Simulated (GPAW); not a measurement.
## Magnetic state of Cr2CoO4 (Cochromite) from several starts

Does Cr2CoO4 (Cochromite) prefer parallel or opposed moments, or none?

Main program and level: GPAW 26.7.0; PBE with U = 3.5 eV on Co d and U = 3.5 eV on Cr d; plane waves with GPAW's PAW setups, scalar-relativistic.

**1. The structure**

It takes space group Fd-3m (No. 227, cubic). Conventional cell: a = 8.335 Å, b = 8.335 Å, c = 8.335 Å, α = 90.00°, β = 90.00°, γ = 90.00°. Cr has 6 O at 2.00 Å nearest. Nearest to Co lie 4 O at 1.96 Å. O has 1 Co at 1.96 Å and 3 Cr at 2.00 Å nearest. Farther neighbours and most contacts between anions are not listed.

**2. Run 1 (ferro ++++++)**

Parallel moments need no larger cell; this start tests for a ferromagnetic state only. A Hubbard term is added for the open shell, at a value in common use.

order1.py

```python
import json
import numpy as np
from ase import Atoms
from ase.parallel import paropen, parprint
from gpaw import GPAW

atoms = Atoms(['Cr', 'Cr', 'Cr', 'Cr', 'Co', 'Co', 'O', 'O', 'O', 'O', 'O', 'O', 'O', 'O'],
    cell=[[0.0, 4.1673, 4.1673],
         [4.1673, 0.0, 4.1673],
         [4.1673, 4.1673, 0.0]],
    scaled_positions=[[0.125, 0.125, 0.125],
         [0.625, 0.125, 0.125],
         [0.125, 0.125, 0.625],
         [0.125, 0.625, 0.125],
         [0.75, 0.75, 0.75],
         [0.5, 0.5, 0.5],
         [0.886, 0.886, 0.886],
         [0.908, 0.364, 0.364],
         [0.886, 0.886, 0.342],
         [0.364, 0.908, 0.364],
         [0.342, 0.886, 0.886],
         [0.364, 0.364, 0.364],
         [0.886, 0.342, 0.886],
         [0.364, 0.364, 0.908]],
    pbc=True,
    magmoms=[3.0, 3.0, 3.0, 3.0, 3.0, 3.0, 0.0, 0.0, 0.0, 0.0, 0.0, 0.0, 0.0, 0.0])
atoms.calc = GPAW(mode={'name': 'pw', 'ecut': 700},
    xc='PBE',
    kpts={'size': (6, 6, 6), 'gamma': True},
    occupations={'name': 'fermi-dirac', 'width': 0.05},
    convergence={'density': 1e-05, 'energy': 1e-05},
    maxiter=200,
    setups={'Co': ':d,3.5', 'Cr': ':d,3.5'},
    txt='order1.txt')
e = atoms.get_potential_energy(force_consistent=True)
res = {'free_energy': e, 'energy_sigma0': atoms.get_potential_energy(), 'fermi_energy': atoms.calc.get_fermi_level()}
res['moments'] = atoms.get_magnetic_moments().tolist()
res['total'] = atoms.get_magnetic_moment()
parprint('site moments (muB):', np.round(res['moments'], 3))
parprint(f"total moment: {res['total']:.3f} muB")
parprint(f'free energy: {e:.6f} eV')
atoms.calc.write('order1.gpw')
with paropen('results.json', 'w') as f:
    json.dump(res, f)
```

The run is started by

```bash
$ OMP_NUM_THREADS=1 mpirun -n 4 gpaw python order1.py > order1.log
```

Numbers of over 12 decimals in the logs are rounded to 6 here.

The log of the run:

```text
site moments (muB): [2.899 2.899 2.899 2.899 2.625 2.625 0.01  0.01  0.01  0.01  0.01  0.01
 0.01  0.01 ]
total moment: 18.000 muB
free energy: -113.709098 eV

--- order1.txt ---
Input parameters:
  mode=PW(ecut=700),
  convergence={'density': 1e-05, 'energy': 1e-05},
  kpts=MonkhorstPack(size=(6, 6, 6), gamma=True),
  maxiter=200,
  occupations=Occupations(name='fermi-dirac', width=0.05),
  setups={'Co': ':d,3.5', 'Cr': ':d,3.5'},
  xc=XC(name='PBE')

Diagonalizing LCAO Hamiltonian
Converting LCAO to pw mode

                          O
                   O
                       Co
                     O
              O          O
                  O
                Co  O
        Cr
             O
            Cr
             Cr
       Cr

Atoms  # Å, Bohr magnetons
|    | symbol |        x |        y |        z |    initial magnetic moments |
|----|--------|----------|----------|----------|-----------------------------|
|  0 |     Cr | 1.041825 | 1.041825 | 1.041825 | ( 0.0000,  0.0000,  3.0000) |
|  1 |     Cr | 1.041825 | 3.125475 | 3.125475 | ( 0.0000,  0.0000,  3.0000) |
|  2 |     Cr | 3.125475 | 3.125475 | 1.041825 | ( 0.0000,  0.0000,  3.0000) |
|  3 |     Cr | 3.125475 | 1.041825 | 3.125475 | ( 0.0000,  0.0000,  3.0000) |
|  4 |     Co | 6.250950 | 6.250950 | 6.250950 | ( 0.0000,  0.0000,  3.0000) |
|  5 |     Co | 4.167300 | 4.167300 | 4.167300 | ( 0.0000,  0.0000,  3.0000) |
|  6 |      O | 7.384456 | 7.384456 | 7.384456 | ( 0.0000,  0.0000,  0.0000) |
|  7 |      O | 3.033794 | 5.300806 | 5.300806 | ( 0.0000,  0.0000,  0.0000) |
|  8 |      O | 5.117444 | 5.117444 | 7.384456 | ( 0.0000,  0.0000,  0.0000) |
|  9 |      O | 5.300806 | 3.033794 | 5.300806 | ( 0.0000,  0.0000,  0.0000) |
| 10 |      O | 7.384456 | 5.117444 | 5.117444 | ( 0.0000,  0.0000,  0.0000) |
| 11 |      O | 3.033794 | 3.033794 | 3.033794 | ( 0.0000,  0.0000,  0.0000) |
| 12 |      O | 5.117444 | 7.384456 | 5.117444 | ( 0.0000,  0.0000,  0.0000) |
| 13 |      O | 5.300806 | 5.300806 | 3.033794 | ( 0.0000,  0.0000,  0.0000) |

Unit cell  # Å
| periodic |        x |        y |        z |  lengths |    angles |
|----------|----------|----------|----------|----------|-----------|
|      yes | 0.000000 | 4.167300 | 4.167300 | 5.893452 | 60.000000 |
|      yes | 4.167300 | 0.000000 | 4.167300 | 5.893452 | 60.000000 |
|      yes | 4.167300 | 4.167300 | 0.000000 | 5.893452 | 60.000000 |

Number of symmetries: 24

BZ-sampling:
  Number of BZ points: 216
  Number of IBZ points: 16

  Monkhorst-Pack size: [6, 6, 6]
  Monkhorst-Pack shift: [0.083333, 0.083333, 0.083333]

K-points  # in reciprocal-cell coordinates
|     |                                coordinates |     weight |
|-----|--------------------------------------------|------------|
|   0 | (  0.00000000,   0.00000000,   0.00000000) | 0.00462963 |
|   1 | (  0.16666667,   0.16666667,   0.00000000) | 0.02777778 |
|   2 | (  0.16666667,   0.16666667,   0.16666667) | 0.03703704 |
|   3 | (  0.33333333,   0.16666667,   0.16666667) | 0.05555556 |
|   4 | (  0.33333333,   0.33333333,  -0.33333333) | 0.05555556 |
|   5 | (  0.33333333,   0.33333333,   0.00000000) | 0.02777778 |
|   6 | (  0.33333333,   0.33333333,   0.16666667) | 0.11111111 |
|   7 | (  0.33333333,   0.33333333,   0.33333333) | 0.03703704 |
|   8 | (  0.50000000,   0.33333333,  -0.33333333) | 0.11111111 |
|   9 | (  0.50000000,   0.33333333,  -0.16666667) | 0.05555556 |
| ... |                                            |            |
|  15 | (  0.50000000,   0.50000000,   0.50000000) | 0.01851852 |

Plane wave coefficients: 6116
Cutoff: 700.0 eV

Spin-components: 2 (collinear spins)
Bands:           69
Projectors:      76
Spin-degeneracy: 1
Datatype:        complex128

Parallelization:
  kpt:    4
  domain: 1
  band:   1

Density:
  Valence electrons: 90.0
  Components: 2
  Grid points: [36 36 36]
  Charge: 0.0  # |e|

Potential:
  Grid points: [36 36 36]

species:
  Cr:
    name:    Chromium
    Z:       24.0
    valence: 6
    core:    18
    charge:  0.0  # [|e|]
    Hubbard: {U: 3.5,  # eV
              l: 2,
              scale: True}
    compensation charges:
      type: gauss
      rc: 0.35  # [Å]
      lmax: 2
    cutoffs:
      filter: 2.14  # [Å]
      core: 3.04  # [Å]
    projectors
    | kind |    occ | energy [eV] | rcut [Å] |
    |------|--------|-------------|----------|
    |   4s |  1.000 |      -4.007 |    1.164 |
    |   4p |  0.000 |      -0.989 |    1.217 |
    |   3d |  5.000 |      -2.913 |    1.111 |
    |    s |        |      23.205 |    1.164 |
    |    p |        |      26.223 |    1.217 |
    |    d |        |      24.299 |    1.111 |

    Using partial waves for Cr as LCAO basis

  Co:
    name:    Cobalt
    Z:       27.0
    valence: 9
    core:    18
    charge:  0.0  # [|e|]
    Hubbard: {U: 3.5,  # eV
              l: 2,
              scale: True}
    compensation charges:
      type: gauss
      rc: 0.32  # [Å]
      lmax: 2
    cutoffs:
      filter: 1.87  # [Å]
      core: 2.55  # [Å]
    projectors
    | kind |    occ | energy [eV] | rcut [Å] |
    |------|--------|-------------|----------|
    |   4s |  2.000 |      -5.469 |    1.005 |
    |   4p |  0.000 |      -1.277 |    1.058 |
    |   3d |  7.000 |      -8.205 |    1.005 |
    |    s |        |      21.742 |    1.005 |
    |    p |        |      25.934 |    1.058 |
    |    d |        |      19.007 |    1.005 |

    Using partial waves for Co as LCAO basis

  O:
    name:    Oxygen
    Z:       8.0
    valence: 6
    core:    2
    charge:  0.0  # [|e|]
    compensation charges:
      type: gauss
      rc: 0.21  # [Å]
      lmax: 2
    cutoffs:
      filter: 1.17  # [Å]
      core: 0.83  # [Å]
    projectors
    | kind |    occ | energy [eV] | rcut [Å] |
    |------|--------|-------------|----------|
    |   2s |  2.000 |     -23.961 |    0.688 |
    |   2p |  4.000 |      -9.029 |    0.598 |
    |    s |        |       3.251 |    0.688 |
    |    p |        |      18.182 |    0.598 |
    |    d |        |       0.000 |    0.619 |

    Using partial waves for O as LCAO basis

Reference energy: -206461.748019  # eV

eigensolver:
  PPCG
  Converge bands: occupied
  niter=2

density mixing:
  MSR1-Mixer
  Pratt-step length: 0.05
  Maximum mixing coefficient: 0.75
  Old densities: 10
  SVD Regularization: 0.005
  Good broyden scale: 1.0
  Trust region scale: 1.0
  Backstep threshold: 4.0
  History deletion threshold: 6.0
  Fourier metric: weight=20.0, sigma=0.015

occupation numbers:
  Fermi-Dirac:
    width: 0.0500  # eV

poisson solver:
  ecut: 5600.0  # eV

xc functional:
  name: PBE with 2 nearest neighbor stencil

convergence criteria:
- Maximum integral of absolute [dens]ity change: 1e-05 electrons / valence electron
- Maximum [total energy] change in last 3 cyles: 1e-05 eV / valence electron
- Maximum integral of absolute [eigenst]ate change: 4e-08 eV^2 / valence electron
maximum number of iterations: 200

SCF iterations
|iter     |      energy | eigst |  dens |  magmom |
|---------|-------------|-------|-------|---------|
|iter:   1| -110.668856 | +0.42 |       | +17.9415|
|iter:   2| -106.558454 | -0.93 | -0.52 | +18.3254|
|iter:   3| -105.974756 | -1.30 | -0.71 | +18.2966|
|iter:   4| -106.678247 | -0.75 | -0.77 | +18.2309|
|iter:   5| -109.521615 | -0.95 | -0.91 | +18.1203|
|iter:   6| -112.422435 | -1.53 | -1.08 | +17.9782|
|iter:   7| -113.330381 | -2.02 | -1.38 | +17.9476|
|iter:   8| -113.694196 | -2.05 | -1.67 | +17.9607|
|iter:   9| -113.703350 | -3.18 | -2.32 | +17.9885|
|iter:  10| -113.708777 | -3.52 | -2.53 | +18.0118|
|iter:  11| -113.708982 | -4.29 | -3.09 | +18.0077|
|iter:  12| -113.709089c| -4.74 | -3.37 | +18.0028|
|iter:  13| -113.709093c| -5.30 | -3.78 | +18.0005|
|iter:  14| -113.709096c| -5.88 | -4.25 | +18.0002|
|iter:  15| -113.709097c| -6.29 | -4.51 | +18.0000|
|iter:  16| -113.709098c| -6.76 | -4.93 | +18.0000|
|iter:  17| -113.709098c| -7.14 | -5.12c| +18.0000|
|iter:  18| -113.709098c| -7.47c| -5.52c| +18.0000|

Converged in 18 steps
Energy contributions relative to reference atoms: (reference = -206461.748019)

Energy contributions:
  Kinetic:         126.794428
  Coulomb:        -133.657082
  Zero:              2.132615
  External:          0.000000
  Xc:             -108.979058
  Entropy:          -0.000000
  Spinorbit:         0.000000
  ----------------------------
  Free energy:    -113.709098
  Extrapolated:   -113.709098

dipole moment: (-5.440115, -5.440115, -5.440115)  # |e|*Ang

Total magnetic moment: (0.000000, 0.000000, 17.999999)

Local magnetic moments
|        x |        y |        z |
|----------|----------|----------|
| 0.000000 | 0.000000 | 2.899448 |  # Cr   0
| 0.000000 | 0.000000 | 2.899448 |  # Cr   1
| 0.000000 | 0.000000 | 2.899448 |  # Cr   2
| 0.000000 | 0.000000 | 2.899448 |  # Cr   3
| 0.000000 | 0.000000 | 2.625192 |  # Co   4
| 0.000000 | 0.000000 | 2.625192 |  # Co   5
| 0.000000 | 0.000000 | 0.009793 |  # O    6
| 0.000000 | 0.000000 | 0.009793 |  # O    7
| 0.000000 | 0.000000 | 0.009793 |  # O    8
| 0.000000 | 0.000000 | 0.009793 |  # O    9
| 0.000000 | 0.000000 | 0.009793 |  # O   10
| 0.000000 | 0.000000 | 0.009793 |  # O   11
| 0.000000 | 0.000000 | 0.009793 |  # O   12
| 0.000000 | 0.000000 | 0.009793 |  # O   13

Fermi level: 7.816
Eigenvalues  # (at kpt = [0.000, 0.000, 0.000])
| band index |      eig [eV] | occ [0-1] |      eig [eV] | occ [0-1] |
|------------|---------------|-----------|---------------|-----------|
|          0 |       -12.471 |     1.000 |       -12.357 |     1.000 |
|        ... |               |           |               |           |
|         37 |         4.312 |     1.000 |         9.884 |     0.000 |
|         38 |         4.312 |     1.000 |         9.884 |     0.000 |
|         39 |         4.312 |     1.000 |         9.906 |     0.000 |
|         40 |         4.347 |     1.000 |         9.906 |     0.000 |
|         41 |         4.424 |     1.000 |        10.330 |     0.000 |
|         42 |         4.424 |     1.000 |        10.747 |     0.000 |
|         43 |         4.496 |     1.000 |        10.747 |     0.000 |
|         44 |         4.496 |     1.000 |        10.747 |     0.000 |
|         45 |         4.736 |     1.000 |        11.049 |     0.000 |
|         46 |         4.736 |     1.000 |        11.255 |     0.000 |
|         47 |         4.736 |     1.000 |        11.255 |     0.000 |
|         48 |         5.115 |     1.000 |        11.255 |     0.000 |
|         49 |         5.115 |     1.000 |        12.054 |     0.000 |
|         50 |         5.115 |     1.000 |        12.054 |     0.000 |
|         51 |         5.891 |     1.000 |        12.054 |     0.000 |
|         52 |         5.891 |     1.000 |        12.081 |     0.000 |
|        ... |               |           |               |           |
|         68 |        14.922 |     0.000 |        16.251 |     0.000 |

Gap: 3.291 eV
Transition (v -> c):
  (s=1, k=15, n=35, [0.50, 0.50, 0.50]) -> (s=0, k=12, n=54, [0.50, 0.50, 0.00])
Direct/indirect transitions are different
Direct gap: 3.394 eV
Transition at: (s=1->0, k=12, n=35, [0.50, 0.50, 0.00])
```

Run time: 4.3 min. Hardware: 4 MPI ranks of Arm Neoverse N1, shared host; peak memory 1.6 GiB; 17 min of CPU time.

Spin moment in the augmentation sphere by atom:

```tsv
atom	spin moment in the augmentation sphere (μB)
Cr1	2.90
Cr2	2.90
Cr3	2.90
Cr4	2.90
Co5	2.63
Co6	2.63
O7	0.01
O8	0.01
O9	0.01
O10	0.01
O11	0.01
O12	0.01
O13	0.01
O14	0.01
```

Read from the output:

| Quantity | Value |
| --- | --- |
| magnetization | 18.00 μB |
| final state | ferromagnetic |

After 18 cycles the largest moment stands at 2.90 μB.

[end of part 1 of 2]

[Logs and program files are shortened in this print: banners, set-up blocks, solver, clock and traceback lines can be left out without a mark of their own.]

[Logs are printed without paths, hosts, clocks, repeated set-up lines and the standing remarks that a program may print on its own settings, such as how far it seeks lower states.]

[Hosts, paths, dates, database ids (printed as entryN), source tags and the programs' standing remarks are cut or masked in the printed files.]

[Where a cell is said to come from a database of computed structures, the database is the Materials Project.]
